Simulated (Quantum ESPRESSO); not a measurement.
# FeClO: parallel and opposed starts

Does FeClO prefer parallel or opposed moments, or none?

Main program and level: Quantum ESPRESSO 7.5; PBE with U = 4.5 eV on Fe d (ortho-atomic projectors); plane waves with GBRV 1.5 PBE potentials, no spin-orbit coupling.

### 1. Set-up

The structure is orthorhombic, space group Pmmn (No. 59). Conventional cell: a = 3.302 Å, b = 3.780 Å, c = 7.917 Å, α = 90.00°, β = 90.00°, γ = 90.00°. Fe has 4 O at 1.96 to 2.10 Å and 2 Cl at 2.37 Å nearest. Nearest to Cl lie 2 Fe at 2.37 Å. Nearest to O lie 4 Fe at 1.96 to 2.10 Å. Farther neighbours and most contacts between anions are not listed.

As a file:

```cif
data_structure
_symmetry_space_group_name_H-M 'Pmmn:1'
_symmetry_Int_Tables_number 59
_cell_length_a 3.3020
_cell_length_b 3.7800
_cell_length_c 7.9170
_cell_angle_alpha 90.000
_cell_angle_beta 90.000
_cell_angle_gamma 90.000
_cell_volume 98.82
loop_
_atom_site_label
_atom_site_type_symbol
_atom_site_symmetry_multiplicity
_atom_site_Wyckoff_symbol
_atom_site_fract_x
_atom_site_fract_y
_atom_site_fract_z
_atom_site_occupancy
Fe1 Fe 2 b 0.50000 0.00000 0.11568 1
Cl1 Cl 2 a 0.00000 0.00000 0.33003 1
O1 O 2 a 0.00000 0.00000 0.95168 1
```

The cell comes from the Crystallography Open Database.

### 2. Run 1, typed as ferro ++

The signs are those of the starting moments on the seeded atoms, the atoms that are given a moment.

The input, pw.in:

```
&CONTROL
  calculation = 'scf'
  prefix = 'pwscf'
  outdir = './tmp'
  pseudo_dir = './pseudo'
  disk_io = 'nowf'
/
&SYSTEM
  ibrav = 0
  celldm(1) = 8
  nat = 6
  ntyp = 3
  ecutwfc = 40
  ecutrho = 280
  nbnd = 43
  occupations = 'smearing'
  smearing = 'fd'
  degauss = 0.00367493
  nspin = 2
  starting_magnetization(1) = 0.25
  starting_magnetization(2) = 0
  starting_magnetization(3) = 0
/
&ELECTRONS
  conv_thr = 1.2d-08
  electron_maxstep = 150
  mixing_beta = 0.3
/
ATOMIC_SPECIES
Fe     55.8450 fe_pbe_v1.5.uspp.F.UPF
Cl     35.4500 cl_pbe_v1.4.uspp.F.UPF
O      15.9990 o_pbe_v1.2.uspp.F.UPF
CELL_PARAMETERS alat
   0.7799844579393    0.0000000000000    0.0000000000000
   0.0000000000000    0.8928955938857    0.0000000000000
   0.0000000000000    0.0000000000000    1.8701202160828
ATOMIC_POSITIONS crystal
Fe      0.5000000000    0.0000000000    0.1156800000
Fe      0.0000000000    0.5000000000    0.8843200000
Cl      0.0000000000    0.0000000000    0.3300300000
Cl      0.5000000000    0.5000000000    0.6699700000
O       0.0000000000    0.0000000000    0.9516800000
O       0.5000000000    0.5000000000    0.0483200000
K_POINTS automatic
8 6 4 0 0 0
HUBBARD {ortho-atomic}
U Fe-3d 4.5000
```

Started as:

```console
$ OMP_NUM_THREADS=1 mpirun -n 4 pw.x -nk 4 -in pw.in > pw.out
```

What it wrote:

```text
Program PWSCF v.7.5 starts

     Message from routine setup:
     using ibrav=0 with symmetry is DISCOURAGED, use correct ibrav instead

     K-points division:     npool     =       4
     Subspace diagonalization in iterative solution of the eigenvalue problem:

     G-vector sticks info
     --------------------
     sticks:   dense  smooth     PW     G-vecs:    dense   smooth      PW
     Sum         995     569    171                52785    22817    3875

     Using Slab Decomposition

     bravais-lattice index     =            0
     lattice parameter (alat)  =       8.0000  a.u.
     unit-cell volume          =     666.8469 (a.u.)^3
     number of atoms/cell      =            6
     number of atomic types    =            3
     number of electrons       =        58.00
     number of Kohn-Sham states=           43
     kinetic-energy cutoff     =      40.0000  Ry
     charge density cutoff     =     280.0000  Ry
     scf convergence threshold =      1.2E-08
     mixing beta               =       0.3000
     number of iterations used =            8  plain     mixing
     Exchange-correlation= SLA  PW   PBE  PBE
                           (   1   4   3   4   0   0   0)
     Hubbard projectors: ortho-atomic
     Hubbard parameters of DFT+U (Dudarev formulation) in eV:
     U(Fe-3d) =  4.5000

     Internal variables: lda_plus_u =T, lda_plus_u_kind = 0

     Internal variables: orbital_resolved =F, hub_pot_fix =F, apply_U = F

     celldm(1)=   8.000000  celldm(2)=   0.000000  celldm(3)=   0.000000
     celldm(4)=   0.000000  celldm(5)=   0.000000  celldm(6)=   0.000000

     crystal axes: (cart. coord. in units of alat)
               a(1) = (   0.779984   0.000000   0.000000 )
               a(2) = (   0.000000   0.892896   0.000000 )
               a(3) = (   0.000000   0.000000   1.870120 )

     reciprocal axes: (cart. coord. in units 2 pi/alat)
               b(1) = (  1.282077  0.000000  0.000000 )
               b(2) = (  0.000000  1.119952  0.000000 )
               b(3) = (  0.000000  0.000000  0.534725 )

     PseudoPot. # 1 for Fe read from file:
     fe_pbe_v1.5.uspp.F.UPF
     Pseudo is Ultrasoft + core correction, Zval = 16.0
     Generated by new atomic code, or converted to UPF format
     Using radial grid of  861 points,  6 beta functions with:
                l(1) =   0
                l(2) =   0
                l(3) =   1
                l(4) =   1
                l(5) =   2
                l(6) =   2
     Q(r) pseudized with  8 coefficients,  rinner =    1.000   1.000   1.000
                                                       1.000   1.000

     PseudoPot. # 2 for Cl read from file:
     cl_pbe_v1.4.uspp.F.UPF
     Pseudo is Ultrasoft + core correction, Zval =  7.0
     Generated by new atomic code, or converted to UPF format
     Using radial grid of  909 points,  6 beta functions with:
                l(1) =   0
                l(2) =   0
                l(3) =   1
                l(4) =   1
                l(5) =   2
                l(6) =   2
     Q(r) pseudized with  8 coefficients,  rinner =    1.300   1.300   1.300
                                                       1.300   1.300

     PseudoPot. # 3 for O  read from file:
     o_pbe_v1.2.uspp.F.UPF
     Pseudo is Ultrasoft + core correction, Zval =  6.0
     Generated by new atomic code, or converted to UPF format
     Using radial grid of  737 points,  5 beta functions with:
                l(1) =   0
                l(2) =   0
                l(3) =   1
                l(4) =   1
                l(5) =   2
     Q(r) pseudized with  8 coefficients,  rinner =    0.900   0.900   0.900
                                                       0.900   0.900

     atomic species   valence    mass     pseudopotential
     Fe               16.00    55.84500     Fe( 1.00)
     Cl                7.00    35.45000     Cl( 1.00)
     O                 6.00    15.99900     O ( 1.00)

     Starting magnetic structure
     atomic species   magnetization
     Fe              0.250
     Cl              0.000
     O               0.000

      8 Sym. Ops., with inversion, found ( 4 have fractional translation)

   Cartesian axes

     site n.     atom                  positions (alat units)
         1        Fe     tau(   1) = (   0.3899922   0.0000000   0.2163355  )
         2        Fe     tau(   2) = (   0.0000000   0.4464478   1.6537847  )
         3        Cl     tau(   3) = (   0.0000000   0.0000000   0.6171958  )
         4        Cl     tau(   4) = (   0.3899922   0.4464478   1.2529244  )
         5        O      tau(   5) = (   0.0000000   0.0000000   1.7797560  )
         6        O      tau(   6) = (   0.3899922   0.4464478   0.0903642  )

     number of k points=    60  Fermi-Dirac smearing, width (Ry)=  0.0037
                       cart. coord. in units 2pi/alat
        k(    1) = (   0.0000000   0.0000000   0.0000000), wk =   0.0052083
        k(    2) = (   0.0000000   0.0000000   0.1336812), wk =   0.0104167
        k(    3) = (   0.0000000   0.0000000  -0.2673625), wk =   0.0052083
        k(    4) = (   0.0000000   0.1866586   0.0000000), wk =   0.0104167
        k(    5) = (   0.0000000   0.1866586   0.1336812), wk =   0.0208333
        [... 55 further k-points ...]

     Dense  grid:    52785 G-vectors     FFT dimensions: (  36,  40,  80)

     Smooth grid:    22817 G-vectors     FFT dimensions: (  30,  30,  64)

     Check: negative core charge=   -0.000024
     Generating pointlists ...
     new r_m :   0.1914 (alat units)  1.5308 (a.u.) for type    1
     new r_m :   0.2307 (alat units)  1.8456 (a.u.) for type    2
     new r_m :   0.1914 (alat units)  1.5308 (a.u.) for type    3

     Initial potential from superposition of free atoms

     starting charge      56.0000, renormalised to      58.0000

     negative rho (up, down):  1.535E-02 1.547E-02

     STARTING HUBBARD OCCUPATIONS:

     =================== HUBBARD OCCUPATIONS ===================
     ------------------------ ATOM    1 ------------------------
     Tr[ns(  1)] (up, down, total) =   5.00000  0.00000  5.00000
     Atomic magnetic moment for atom   1 =   5.00000
     [... lines left out ...]
     ------------------------ ATOM    2 ------------------------
     Tr[ns(  2)] (up, down, total) =   5.00000  0.00000  5.00000
     Atomic magnetic moment for atom   2 =   5.00000
     [... lines left out ...]
     Number of occupied Hubbard levels =   10.0000

     Atomic wfc used for Hubbard projectors are orthogonalized

     Starting wfcs are   42 randomized atomic wfcs +    1 random wfcs

     Self-consistent Calculation

     iteration #  1     ecut=    40.00 Ry     beta= 0.30
     Davidson diagonalization with overlap
     ethr =  1.00E-02,  avg # of iterations =  5.6

     =================== HUBBARD OCCUPATIONS ===================
     ------------------------ ATOM    1 ------------------------
     Tr[ns(  1)] (up, down, total) =   4.94619  0.30964  5.25583
     Atomic magnetic moment for atom   1 =   4.63655
     [... lines left out ...]
     ------------------------ ATOM    2 ------------------------
     Tr[ns(  2)] (up, down, total) =   4.94619  0.30964  5.25583
     Atomic magnetic moment for atom   2 =   4.63655
     [... lines left out ...]
     Number of occupied Hubbard levels =   10.5117

     negative rho (up, down):  1.512E-02 1.505E-02

     total energy              =    -631.43125714 Ry
     estimated scf accuracy    <       1.63764683 Ry

     total magnetization       =    10.00 Bohr mag/cell
     absolute magnetization    =    10.00 Bohr mag/cell

     iteration #  2     ecut=    40.00 Ry     beta= 0.30
     Davidson diagonalization with overlap
     ethr =  2.82E-03,  avg # of iterations =  1.9

     negative rho (up, down):  1.498E-02 1.472E-02

     total energy              =    -631.74511345 Ry
     estimated scf accuracy    <       0.12543382 Ry

     total magnetization       =    10.00 Bohr mag/cell
     absolute magnetization    =    10.00 Bohr mag/cell

     iteration #  3     ecut=    40.00 Ry     beta= 0.30
     Davidson diagonalization with overlap
     ethr =  2.16E-04,  avg # of iterations =  6.0

     negative rho (up, down):  1.484E-02 1.438E-02

     total energy              =    -631.76934157 Ry
     estimated scf accuracy    <       0.04099647 Ry

     total magnetization       =    10.00 Bohr mag/cell
     absolute magnetization    =    10.00 Bohr mag/cell

     [... further iterations left out ...]

     iteration #  9     ecut=    40.00 Ry     beta= 0.30
     Davidson diagonalization with overlap
     ethr =  2.28E-08,  avg # of iterations =  2.4

     negative rho (up, down):  1.472E-02 1.389E-02

     total energy              =    -631.78199444 Ry
     estimated scf accuracy    <       0.00001410 Ry

     total magnetization       =    10.00 Bohr mag/cell
     absolute magnetization    =    10.01 Bohr mag/cell

     iteration # 10     ecut=    40.00 Ry     beta= 0.30
     Davidson diagonalization with overlap
     ethr =  2.28E-08,  avg # of iterations =  1.6

     negative rho (up, down):  1.471E-02 1.389E-02

     total energy              =    -631.78199775 Ry
     estimated scf accuracy    <       0.00000114 Ry

     total magnetization       =    10.00 Bohr mag/cell
     absolute magnetization    =    10.01 Bohr mag/cell

     iteration # 11     ecut=    40.00 Ry     beta= 0.30
     Davidson diagonalization with overlap
     ethr =  1.96E-09,  avg # of iterations =  3.0

     negative rho (up, down):  1.471E-02 1.388E-02

     total energy              =    -631.78199810 Ry
     estimated scf accuracy    <       0.00000004 Ry

     total magnetization       =    10.00 Bohr mag/cell
     absolute magnetization    =    10.01 Bohr mag/cell

     iteration # 12     ecut=    40.00 Ry     beta= 0.30
     Davidson diagonalization with overlap
     ethr =  6.89E-11,  avg # of iterations =  3.7

     negative rho (up, down):  1.471E-02 1.388E-02

     Magnetic moment per site  (integrated on atomic sphere of radius R)
     atom   1 (R=0.191)  charge= 12.8970  magn=  3.9233
     atom   2 (R=0.191)  charge= 12.8970  magn=  3.9233
     atom   3 (R=0.231)  charge=  5.1696  magn=  0.1934
     atom   4 (R=0.231)  charge=  5.1696  magn=  0.1934
     atom   5 (R=0.191)  charge=  5.4521  magn=  0.3943
     atom   6 (R=0.191)  charge=  5.4521  magn=  0.3943

     End of self-consistent calculation

     =================== HUBBARD OCCUPATIONS ===================
     ------------------------ ATOM    1 ------------------------
     Tr[ns(  1)] (up, down, total) =   4.98290  0.72838  5.71127
     Atomic magnetic moment for atom   1 =   4.25452
     [... lines left out ...]
     ------------------------ ATOM    2 ------------------------
     Tr[ns(  2)] (up, down, total) =   4.98290  0.72838  5.71127
     Atomic magnetic moment for atom   2 =   4.25452
     [... lines left out ...]
     Number of occupied Hubbard levels =   11.4225

     Number of k-points >= 100: set verbosity='high' to print the bands.

     the Fermi energy is     6.4840 ev

!    total energy              =    -631.78199825 Ry
     estimated scf accuracy    <          6.7E-09 Ry
     smearing contrib. (-TS)   =      -0.00000000 Ry
     internal energy E=F+TS    =    -631.78199825 Ry

     The total energy is F=E-TS. E is the sum of the following terms:
     one-electron contribution =    -659.37919346 Ry
     hartree contribution      =     347.88663509 Ry
     xc contribution           =     -92.00612120 Ry
     ewald contribution        =    -228.48034391 Ry
     Hubbard energy            =       0.19702523 Ry

     total magnetization       =    10.00 Bohr mag/cell
     absolute magnetization    =    10.01 Bohr mag/cell

     convergence has been achieved in  12 iterations

=------------------------------------------------------------------------------=
   JOB DONE.
=------------------------------------------------------------------------------=
```

The job ended after 86 s (4 MPI ranks of Arm Neoverse V1, shared host; peak memory 0.83 GiB; 5.7 min of CPU time).

Spin moment in the atom's sphere by atom:

| atom | spin moment in the atom's sphere (μB) |
| --- | --- |
| Fe1 | 3.92 |
| Fe2 | 3.92 |
| Cl3 | 0.19 |
| Cl4 | 0.19 |
| O5 | 0.39 |
| O6 | 0.39 |

Numbers from this step:

* smearing term TS: 2.83e-8 eV
* magnetization: 10 μB
* absolute magnetization: 10.01 μB
* final state: ferromagnetic

Spin density in the ac plane at fractional y = 0.000, with atoms of Fe and Cl and O within 0.2 Å of it.

Ten even steps from '0' (0.0 e/Å³) to '9' (8.4 e/Å³), each cell a mean:
```
00000000000000
00000000000000
00000000000000
00000000000000
00000000000000
00000000000000
00000000000000
00000000000000
00000000000000
00000000000000
00000000000000
00000000000000
00000000000000
00000000000000
00000000000000
00000000000000
00000000000000
00000000000000
00000000000000
00000123200000
00000379620000
00000269620000
00000012100000
00000000000000
```
Columns run along a (3.3 Å), rows up along c (7.9 Å). Atoms in or near the plane, at fractional coordinates: Fe at (0.50, 0.12), Cl at (0.00, 0.33), O at (0.00, 0.95).

Valence density in the ac plane at fractional y = 0.000, with atoms of Fe and Cl and O within 0.2 Å of it. It is the smooth field of the valence electrons, not physical close to the nuclei.

Ten steps, logarithmic in the rise over the least value, from '_' (-1 e/Å³) to '@' (21 e/Å³), each cell a mean:
```
####**==----::::------==**##
####++==--::::::::----==**##
++++==----::::::::::----==++
--------::::::::::::::------
::::::::::::::::::::::::::::
::::::::::::::::::::::::::::
::::::::::::::::::::::::::::
::::::::::::::::::::::::::::
::::::::::::::::::::::::::::
::::::::::::::::::::::::::::
::::::::::::::::::::::::::::
::::::::::::::::::::::::::::
--------::::::::::::::------
======----::::::::::----====
++++====----::::::----==++++
__==++==----::::::--====++--
--==++==------::----====++==
++++====--------------====++
====--------======--------==
--------==**##%%##++==------
--------++%%@@@@@@##==------
--------++%%@@@@@@##==------
====----==++######++==----==
**++++==----====------==++**
```
Columns run along a (3.3 Å), rows up along c (7.9 Å). Atoms in or near the plane, at fractional coordinates: Fe at (0.50, 0.12), Cl at (0.00, 0.33), O at (0.00, 0.95).

(Continued in part 2 of 3.)

[Logs and program files are shortened in this print: banners, set-up blocks, solver, clock and traceback lines can be left out without a mark of their own.]

[Logs are printed without paths, hosts, clocks, repeated set-up lines and the standing remarks that a program may print on its own settings, such as how far it seeks lower states.]

[Hosts, paths, dates, database ids (printed as entryN), source tags and the programs' standing remarks are cut or masked in the printed files.]

[Where a cell is said to come from a database of computed structures, the database is the Materials Project.]
